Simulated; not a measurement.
**Moving the knobs of a GW run on LiGaO2 (Pna2_1)**

Aim: change settings of a G0W0 run on LiGaO2 (Pna2_1) and see what moves.

Method: G0W0 on LDA, plane waves, PAW; PAW set soft_1.

In doubt: masses and optical values from hybrid runs of this build are listed as unsure (step 4), which bears on the screening that GW takes from such a start.

**1. Starting point**

The structure is orthorhombic, space group Pna2_1 (No. 33). Conventional cell: a = 5.395 Å, b = 6.367 Å, c = 5.005 Å, α = 90.00°, β = 90.00°, γ = 90.00°. Nearest to Li lie 4 O at 1.92 to 2.02 Å. Nearest to Ga lie 4 O at 1.83 to 1.85 Å. Nearest to O lie 2 Ga at 1.84 to 1.85 Å and 2 Li at 1.97 to 2.02 Å. O has 2 Ga at 1.83 to 1.85 Å and 2 Li at 1.92 to 2.02 Å nearest. Farther neighbours and most contacts between anions are not listed.

As a file:

```cif
data_structure
_symmetry_space_group_name_H-M 'P 1'
_symmetry_Int_Tables_number 1
_cell_length_a 5.3950
_cell_length_b 6.3670
_cell_length_c 5.0050
_cell_angle_alpha 90.000
_cell_angle_beta 90.000
_cell_angle_gamma 90.000
_cell_volume 171.92
loop_
_atom_site_label
_atom_site_type_symbol
_atom_site_fract_x
_atom_site_fract_y
_atom_site_fract_z
_atom_site_occupancy
Li1 Li 0.41800 0.12800 0.51000 1
Li2 Li 0.58200 0.87200 0.01000 1
Li3 Li 0.08200 0.62800 0.01000 1
Li4 Li 0.91800 0.37200 0.51000 1
Ga5 Ga 0.08226 0.12627 0.00000 1
Ga6 Ga 0.91774 0.87373 0.50000 1
Ga7 Ga 0.41774 0.62627 0.50000 1
Ga8 Ga 0.58226 0.37373 0.00000 1
O9 O 0.06820 0.11170 0.36950 1
O10 O 0.93180 0.88830 0.86950 1
O11 O 0.43180 0.61170 0.86950 1
O12 O 0.56820 0.38830 0.36950 1
O13 O 0.40690 0.13760 0.89370 1
O14 O 0.59310 0.86240 0.39370 1
O15 O 0.09310 0.63760 0.39370 1
O16 O 0.90690 0.36240 0.89370 1
```

The cell and positions come from the Crystallography Open Database and are kept as given unless a step says otherwise.

**2. The base run: 2×2×2 mesh, 438 empty bands, screening to 108 eV, PAW set soft_1 files**

Now the one-shot GW correction: screening in the RPA, then the self-energy of the levels asked for. This step takes PAW set soft_1 files.

File input.yaml:

```yaml
crystal:
  lattice:
    - [5.395, 0.0, 0.0]
    - [0.0, 6.367, 0.0]
    - [0.0, 0.0, 5.005]
  atoms:
    - { symbol: Li, position: [0.418, 0.128, 0.51] }
    - { symbol: Li, position: [0.582, 0.872, 0.01] }
    - { symbol: Li, position: [0.082, 0.628, 0.01] }
    - { symbol: Li, position: [0.918, 0.372, 0.51] }
    - { symbol: Ga, position: [0.08226, 0.12627, 0.0] }
    - { symbol: Ga, position: [0.91774, 0.87373, 0.5] }
    - { symbol: Ga, position: [0.41774, 0.62627, 0.5] }
    - { symbol: Ga, position: [0.58226, 0.37373, 0.0] }
    - { symbol: O, position: [0.0682, 0.1117, 0.3695] }
    - { symbol: O, position: [0.9318, 0.8883, 0.8695] }
    - { symbol: O, position: [0.4318, 0.6117, 0.8695] }
    - { symbol: O, position: [0.5682, 0.3883, 0.3695] }
    - { symbol: O, position: [0.4069, 0.1376, 0.8937] }
    - { symbol: O, position: [0.5931, 0.8624, 0.3937] }
    - { symbol: O, position: [0.0931, 0.6376, 0.3937] }
    - { symbol: O, position: [0.9069, 0.3624, 0.8937] }
kpoints:
  mp_grid: { grid: [2, 2, 2] }
hamiltonian:
  xc: lda
  pseudopotentials: { kind: paw, paw: { folder: soft_1 }, xc_functional: pbe }
scf:
  occupations: { method: fixed }
gw:
  n_empty_bands: 438
  ecut_chi: 108
  qp_bands: [v4, c4]
  qp_kpoints: band_edges
  screening: { model: contour_deformation }
```

Command:

```sh
> dft run input.yaml --threads 3 --pin off --max-ram 92160MiB --backend cuda --events-out ev --progress --plain --runs-dir out --devices 1 --max-vram 13GiB
```

Numbers of over 12 decimals in the logs are rounded to 6 here.

Log:

```text
GPUs: using 1 of 1 available (devices: 1).
Engine: dft, x86_64-unknown-linux-gnu
Pseudopotentials: kind: paw
Pseudopotential: Li, paw, valence charge 3, recommended cutoff 420 eV (normal), soft_1/Li.paw
Pseudopotential: Ga, paw, valence charge 13, recommended cutoff 420 eV (normal), soft_1/Ga.paw
Pseudopotential: O, paw, valence charge 6, recommended cutoff 420 eV (normal), soft_1/O.paw
Functional definition: SPW92
  exchange = slater_x
  correlation = pw_c
device memory: the entry about to start is reckoned to put 3.6 GiB on a device that reports 38.9 GiB free (of which the cap on the GPU budget leaves the run 13.0 GiB)
GPU FFT provider: cuFFT
GPU libraries: cuBLAS 13.8.2, cuFFT 12.4.0, cuSOLVER 12.3.4
Crystal: 16 atoms, lattice volume = 171.922 Å³
Basis set: ecut = 420 eV, 3371 PW (Γ)
Bands: 72, of which v1, the nominal top of the filled ones, is band 56 counted from 1 (55 counted from 0)
Symmetry: 4 space group operations
Space group: Pna21 (ITA 33), of the structure as read, at distance tolerance 5.6e-5 Å
k-points: 8
Non-local potential: Li, projectors of the file, l = 0: 3, l = 1: 2, l = 2: 1
Non-local potential: Ga, projectors of the file, l = 0: 2, l = 1: 2, l = 2: 3, l = 3: 1
Non-local potential: O, projectors of the file, l = 0: 2, l = 1: 2, l = 2: 1
PAW form: soft (Blöchl's): semilocal exchange-correlation on the pseudo side does not see the compensation charge
PAW frozen core: Ga, regenerated for the run's functional, and the local potential with it (the file was generated under x = pbe(κ = 0.804, μ = 0.219515), c = pbe(β = 0.066725))
PAW frozen core: O, regenerated for the run's functional, and the local potential with it (the file was generated under x = pbe(κ = 0.804, μ = 0.219515), c = pbe(β = 0.066725))
PAW one-centre angular grid: Li, 110 points (default); XC on 64 Gauss nodes
PAW one-centre angular grid: Ga, 590 points (default); XC on 64 Gauss nodes
PAW one-centre angular grid: O, 110 points (default); XC on 64 Gauss nodes
Initial density: superposition of atomic densities (chi_scale 0.1, normalization cell, long waves kept (reshape's long-wave potential 0.03 eV rms))
Initial wavefunctions: pseudopotential atomic-orbital guess
GPU buffer pool allocated for 64800 grid points (all kernels)
GPU transforms: local potential and band sums: pruned to the plane-wave sphere, on 40×45×36
Functional: x = slater, c = lda
SCF iter   1: F=—  HF=-20094.347166 eV  |F-HF|=—  |Δ(HF+E_count)|=         —  Δρ=1.14e-1  dr2=1.08e1  ethr=3.10e-3  ⟨swp⟩=4.6  Hψ=1748  notcnv=0  defer=104
preconditioner: auto → Resta (q_TF=auto, 2.540 Å⁻¹)  ε∞=3.4  [insulator: Δε(μ)=3.937 eV  Ē_g=18.529 eV  n_scr=44 (ndim 8)  ℏωp=28.9 eV  f_vac=0.000  ε∞_Penn≈3.4]
[...]
NSCF: frozen V_eff on 8 k-points
G₀W₀ screening: q 1/8
[... further progress lines ...]
SCF converged after 10 iterations
Free energy (F): -20090.007447 eV
Harris-Foulkes:  -20090.007447 eV  (|F-HF|=1.48e-9)
Internal energy: -20090.007447 eV  (E = F + TS)
E sigma→0 (E₀):  -20090.007447 eV
Fermi energy:    4.346722 eV
--- Per-component energies (eV) ---
  E_band       = -679.037589
  E_kinetic    = 1860.987047
  E_local      = -9750.112359  (includes V_loc(G=0)·N_el)
  E_nonlocal   = 15.238172
  E_hartree    = 5153.202191
  E_xc         = -848.445806
  E_vxc        = -993.828106  (∫ρ·V_xc dr)
  E_paw        = -8995.713117  (= ΣΔE_a)
  E_vpaw       = -2117.732029  (= ΣTr[D̂ρ^β])
  E_aug_tail   = 0.006508  (compensation charges beyond the density's cutoff)
  E_ewald      = -7532.859378
  E_core_change = 7.689297  (= ΣΔE_core)
  E_smearing   = -0.000000  (= −TS)
  E_closure    = 0.000000  (closes the sum)
  Σ components = -20090.007447   (vs F -20090.007447, Δ=0.00e0)
--- Band table (eV; the first three rows and the last of 8) ---
  k-point 0: bands = [... 52 lower, 3.9043, 4.2880, 4.3212, 4.3467, 7.7093, 10.9217, 11.4041, 12.4041, ... 12 higher]
  k-point 1: bands = [... 52 lower, 4.0236, 4.0236, 4.0835, 4.0835, 9.7802, 9.7802, 11.4790, 11.4790, ... 12 higher]
  k-point 2: bands = [... 52 lower, 3.9370, 3.9370, 4.1502, 4.1502, 9.2032, 9.2032, 12.7191, 12.7191, ... 12 higher]
  k-point 7: bands = [... 52 lower, 3.8847, 3.8847, 3.8926, 3.8926, 11.0337, 11.0337, 11.1380, 11.1380, ... 12 higher]
--- G₀W₀: contour deformation, 6 samples at zero and on the imaginary axis and 1 off it, 8 q-points, 438 empty bands' worth ---
  eigenvalues of the whole cell's RPA ε∞ on this k-mesh (on a slab, of 1 + 4πα/V) = 3.2655, 3.3752, 3.4458; static W/v taken at q = 0 is 0.296604
  bands read: the sum over 494 bands ends inside a degenerate multiplet in 1 slot, whose members it reads at an even weight; the widest, k=5: bands 493 to 496 (counted from 1) at 2/4 each
  gw.qp_kpoints: band_edges: 8 of 8 stored k-points solved, in 1 pass; an edge of the gap read off the rows below is read off those points alone
    ik  band        ε_KS         Σx   Σc(E_QP)       V_xc       Z   E_QP_lin       E_QP  E_QP is
     0    53      3.9043   -26.4455     4.8913   -20.5430  0.7566     2.8752     2.8933  root
     0    54      4.2880   -27.6417     4.5330   -22.2023  0.7647     3.3691     3.3817  root
     0    55      4.3212   -27.7532     4.5739   -22.2667  0.7644     3.3957     3.4086  root
     0    56      4.3467   -27.7008     4.5839   -22.2195  0.7642     3.4370     3.4494  root
     0    57      7.7093   -10.2067    -3.5282   -14.9766  0.8218     8.9686     8.9510  root
     0    58     10.9217   -11.3311    -4.2686   -17.3333  0.8062    12.7028    12.6552  root
     0    59     11.4041   -11.7813    -4.3894   -17.9747  0.7992    13.2625    13.2082  root
     0    60     12.4041    -7.6917    -4.1537   -13.1998  0.8185    13.7849    13.7585  root
[...]
7    57     11.0337   -10.4915    -4.1702   -16.2692  0.8066    12.6823    12.6411  root
     7    58     11.0337   -10.4915    -4.1702   -16.2692  0.8066    12.6823    12.6411  root
     7    59     11.1380   -10.4974    -4.1670   -16.2836  0.8059    12.7998    12.7572  root
     7    60     11.1380   -10.4974    -4.1670   -16.2836  0.8059    12.7998    12.7572  root
```

The job ended after 15 s (1 × NVIDIA H100 80GB HBM3 (shared by 6 runs) with 3 threads of AMD EPYC 7R13 (Zen 3), shared host; peak memory 1.6 GiB; 13 s of CPU time).

Numbers from this step:

| Property | Result |
| --- | --- |
| bands summed | 494 |
| RPA ε∞ on this mesh (eigenvalues) | 3.266, 3.375, 3.446 |
| plane waves in the screening matrix | 443 |
| q-points in the mesh | 8 |
| G0W0 gap on the mesh | 5.502 eV |
| k of the valence top | 0, 0, 0 |
| k of the conduction bottom | 0, 0, 0 |
| starting gap on the mesh | 3.363 eV |
| Z at the valence top | 0.7642 |
| Z at the conduction bottom | 0.8218 |
| least direct G0W0 gap on the computed points | 5.502 eV |

The gap on the mesh goes from 3.36 eV to 5.50 eV, a correction of +2.14 eV. Between the two edge states, bare exchange in place of the xc potential would open the gap by 10.25 eV, and correlation takes back 8.11 eV.

**3. Variant: wavefunction cutoff**

input.yaml, as its differences from that of step 2:

```diff
@@ -30,4 +30,4 @@
 gw:
-  n_empty_bands: 438
-  ecut_chi: 108
+  n_empty_bands: 390
+  ecut_chi: 100
   qp_bands: [v4, c4]
@@ -35 +35,3 @@
   screening: { model: contour_deformation }
+basis:
+  ecutwfc: 700
```

Log:

```text
GPUs: using 1 of 1 available (devices: 1).
[...]
GPU FFT provider: cuFFT
GPU libraries: cuBLAS 13.8.2, cuFFT 12.4.0, cuSOLVER 12.3.4
Crystal: 16 atoms, lattice volume = 171.922 Å³
Basis set: ecut = 700 eV, 7197 PW (Γ)
Bands: 72, of which v1, the nominal top of the filled ones, is band 56 counted from 1 (55 counted from 0)
[... 1 set-up line as in the run before ...]
[...]
k-points: 8
[...]
GPU buffer pool allocated for 129600 grid points (all kernels)
[...]
SCF iter   1: F=—  HF=-20094.414751 eV  |F-HF|=—  |Δ(HF+E_count)|=         —  Δρ=1.15e-1  dr2=1.09e1  ethr=3.10e-3  ⟨swp⟩=4.8  Hψ=1769  notcnv=0  defer=102
[...]
SCF iter  10: F=-20090.059614 eV  HF=-20090.059614 eV  |F-HF|=1.06e-8  |Δ(HF+E_count)|=   2.53e-7  Δρ=3.78e-6  dr2=1.93e-8  ethr=8.93e-11  ⟨swp⟩=9.8  Hψ=2583  notcnv=0
SCF 1 converged in 10 iterations: F = -20090.059614 eV  dr2 = 1.93e-8
[...]
NSCF: frozen V_eff on 8 k-points
[...]
G₀W₀ screening: q 1/8
[... further progress lines ...]
SCF converged after 10 iterations
Free energy (F): -20090.059614 eV
[...]
Internal energy: -20090.059614 eV  (E = F + TS)
E sigma→0 (E₀):  -20090.059614 eV
Fermi energy:    4.346666 eV
[...]
--- Band table (eV; the first three rows and the last of 8) ---
  k-point 0: bands = [... 52 lower, 3.9040, 4.2879, 4.3210, 4.3467, 7.7100, 10.9221, 11.4048, 12.4038, ... 12 higher]
  k-point 1: bands = [... 52 lower, 4.0233, 4.0233, 4.0832, 4.0832, 9.7809, 9.7809, 11.4790, 11.4790, ... 12 higher]
  k-point 2: bands = [... 52 lower, 3.9369, 3.9369, 4.1499, 4.1499, 9.2040, 9.2040, 12.7189, 12.7189, ... 12 higher]
  k-point 7: bands = [... 52 lower, 3.8843, 3.8843, 3.8923, 3.8923, 11.0343, 11.0343, 11.1386, 11.1386, ... 12 higher]
[...]
0    53      3.9040   -26.4454     4.9225   -20.5452  0.7571     2.9096     2.9264  root
     0    54      4.2879   -27.6415     4.5650   -22.2043  0.7654     3.4042     3.4158  root
     0    55      4.3210   -27.7531     4.6055   -22.2692  0.7651     3.4307     3.4426  root
     0    56      4.3467   -27.7002     4.6159   -22.2214  0.7647     3.4723     3.4838  root
     0    57      7.7100   -10.2058    -3.5103   -14.9759  0.8222     8.9880     8.9697  root
     0    58     10.9221   -11.3307    -4.2338   -17.3329  0.8066    12.7404    12.6905  root
     0    59     11.4048   -11.7810    -4.3534   -17.9745  0.7996    13.3019    13.2447  root
     0    60     12.4038    -7.6916    -4.1331   -13.1998  0.8186    13.8065    13.7790  root
[...]
7    57     11.0343   -10.4910    -4.1414   -16.2685  0.8069    12.7135    12.6704  root
     7    58     11.0343   -10.4910    -4.1414   -16.2685  0.8069    12.7135    12.6704  root
     7    59     11.1386   -10.4967    -4.1374   -16.2828  0.8063    12.8321    12.7873  root
     7    60     11.1386   -10.4967    -4.1374   -16.2828  0.8063    12.8321    12.7873  root
```

Elapsed: 23 s, on 1 × NVIDIA H100 80GB HBM3 (shared by 6 runs) with 3 threads; peak memory 1.8 GiB.

The G0W0 gap on the mesh is 5.486 eV.

Against the base:

| setting | base | variant |
| --- | --- | --- |
| empty bands | 438 | 390 |
| screening cutoff (eV) | 108 | 100 |
| typed cutoff | - | 700 |

| quantity | variant | base |
| --- | --- | --- |
| starting gap on the mesh | 3.363 | 3.363 |
| G0W0 gap on the mesh | 5.486 | 5.502 |
| least direct G0W0 gap on the computed points | 5.486 | 5.502 |
| Z at the valence top | 0.765 | 0.764 |
| Z at the conduction bottom | 0.822 | 0.822 |

**4. Variant: starting point**

This step: G0W0 on r2SCANh, plane waves, PAW; PAW set soft_1.

input.yaml, as its differences from that of step 3:

```diff
@@ -25,4 +25,4 @@
 hamiltonian:
-  xc: lda
-  pseudopotentials: { kind: paw, paw: { folder: soft_1 }, xc_functional: pbe }
+  xc: r2scanh
+  pseudopotentials: { kind: paw, paw: { folder: soft_1 } }
 scf:
@@ -35,3 +35 @@
   screening: { model: contour_deformation }
-basis:
-  ecutwfc: 700
```

Log:

```text
GPUs: using 1 of 1 available (devices: 1).
[...]
davidson cushion auto → on  (no smearing: the cushion is to keep the highest requested band from converging to the state above it; pin scf.eigensolver.cushion to override)
[...]
GPU FFT provider: cuFFT
GPU libraries: cuBLAS 13.8.2, cuFFT 12.4.0, cuSOLVER 12.3.4
Crystal: 16 atoms, lattice volume = 171.922 Å³
Basis set: ecut = 500 eV, 4363 PW (Γ), exchange–correlation on 160×192×160 points (64 copies of the dense FFT grid, shifted against one another)
Bands: 72, of which v1, the nominal top of the filled ones, is band 56 counted from 1 (55 counted from 0)
[... 1 set-up line as in the run before ...]
[...]
k-points: 8
[...]
GPU buffer pool allocated for 76800 grid points (all kernels)
[...]
iter 1 solved again at ethr=1.25e-2 eV; its pass at ethr=1.00e-1 eV (dr2=1.40e1 eV) is discarded
[...]
SCF iter   6: F=-20544.923901 eV  HF=-20544.924461 eV  |F-HF|=5.59e-4  |Δ(HF+E_count)|=   3.47e-3  Δρ=7.17e-4  dr2=7.50e-4  dr2_τ=6.20e-5  ethr=1.56e-6  ⟨swp⟩=4.0  Hψ=1938  notcnv=0
SCF 1 stopped early in 6 iterations: F = -20544.923901 eV  dr2 = 7.50e-4
[...]
GPU FFT provider: cuFFT
GPU libraries: cuBLAS 13.8.2, cuFFT 12.4.0, cuSOLVER 12.3.4
[...]
GPU buffer pool allocated for 76800 grid points (all kernels)
[...]
Frozen-core exchange: fock
[...]
Internal energy: -20541.839005 eV  (E = F + TS)
E sigma→0 (E₀):  -20541.839005 eV
Fermi energy:    3.710684 eV
[...]
--- Band table (eV; the first three rows and the last of 8) ---
  k-point 0: bands = [... 52 lower, 3.1934, 3.6506, 3.6786, 3.7107, 8.6464, 12.1731, 12.6787, 13.5664, ... 5 higher]
  k-point 1: bands = [... 52 lower, 3.3585, 3.3585, 3.4190, 3.4190, 10.8648, 10.8648, 12.6585, 12.6585, ... 5 higher]
  k-point 2: bands = [... 52 lower, 3.2916, 3.2916, 3.4913, 3.4913, 10.2199, 10.2199, 13.8885, 13.8885, ... 5 higher]
  k-point 7: bands = [... 52 lower, 3.1831, 3.1831, 3.2139, 3.2139, 12.2149, 12.2149, 12.3224, 12.3224, ... 5 higher]
  guard bands above this table: 7 of the run's 72 bands. The solve was not asked for them (output.publish_guard_bands: true or output.eigenvalues: true publishes all)
[...]
0    53      3.1934   -26.5659     4.3985   -21.6467  0.7961     2.6699     2.6727  root
     0    54      3.6506   -27.6996     4.1265   -23.1416  0.8028     3.2174     3.2191  root
     0    55      3.6786   -27.8045     4.1580   -23.2113  0.8026     3.2417     3.2434  root
     0    56      3.7107   -27.7467     4.1696   -23.1533  0.8022     3.2853     3.2869  root
     0    57      8.6464    -9.4240    -3.2929   -13.5921  0.8553     9.5262     9.5216  root
     0    58     12.1731   -10.6441    -3.8153   -15.6883  0.8421    13.4141    13.4020  root
     0    59     12.6787   -11.0750    -3.8856   -16.2640  0.8363    13.9965    13.9820  root
     0    60     13.5664    -7.0986    -3.6882   -11.5600  0.8521    14.3443    14.3395  root
[...]
7    57     12.2149    -9.6615    -3.7066   -14.4636  0.8425    13.3201    13.3105  root
     7    58     12.2149    -9.6615    -3.7066   -14.4636  0.8425    13.3201    13.3105  root
     7    59     12.3224    -9.6820    -3.7001   -14.4950  0.8418    13.4454    13.4354  root
     7    60     12.3224    -9.6820    -3.7001   -14.4950  0.8418    13.4454    13.4354  root
[key lines of the parts left out:]
Free energy (F): -20541.839005 eV
```

The job ended after 69 s (1 × NVIDIA H100 80GB HBM3 (shared by 6 runs) with 3 threads; peak memory 2.2 GiB).

The G0W0 gap on the mesh is 6.235 eV.

Against the base:

| setting | base | variant |
| --- | --- | --- |
| start | LDA | r2SCANh |
| empty bands | 438 | 390 |
| screening cutoff (eV) | 108 | 100 |

| quantity | variant | base |
| --- | --- | --- |
| starting gap on the mesh | 4.936 | 3.363 |
| G0W0 gap on the mesh | 6.235 | 5.502 |
| least direct G0W0 gap on the computed points | 6.235 | 5.502 |
| Z at the valence top | 0.802 | 0.764 |
| Z at the conduction bottom | 0.855 | 0.822 |

**5. Results**

```yaml
base: 5.50 eV, 15 s
wavefunction_cutoff: 5.49 eV, 23 s
starting_point: 6.23 eV, 69 s
```

**Reading.** Wavefunction cutoff: the gap moves by −0.02 eV (the plane-wave cutoff goes from 420 to 700 eV). The variant differs from the base in empty bands, screening cutoff and typed cutoff together, so the change can't be laid to one of them. Starting point: the gap moves by +0.73 eV and the time by a factor of 4.7 (the plane-wave cutoff goes from 420 to 500 eV). The variant differs from the base in start, empty bands and screening cutoff together, so the change can't be laid to one of them. All runs here use a coarse mesh and modest cutoffs; they test settings and are not final values. The 2×2×2 mesh is coarse for this cell (its supercell is 10 Å along the shortest edge). The RPA ε∞ on it, from the LDA start, is 3.27, 3.38 and 3.45; such meshes misread the long-range screening, most where the gap is narrow. The many-body steps are scalar-relativistic: spin-orbit coupling is not in them.

[Paths, hosts, dates, memory and timing lines, banners, echoed tables and standing remarks are left out of the program output.]

[Logs are printed without paths, hosts, clocks, repeated set-up lines and the standing remarks that a program may print on its own settings, such as how far it seeks lower states.]

[Runs of the session that timed out or met a known fault of the program may be left out.]

[Cells called generated may have been cut or substituted from an entry of the Crystallography Open Database or the Materials Project.]

[Hosts, paths, dates, database ids (printed as entryN), source tags and the programs' standing remarks are cut or masked in the printed files.]
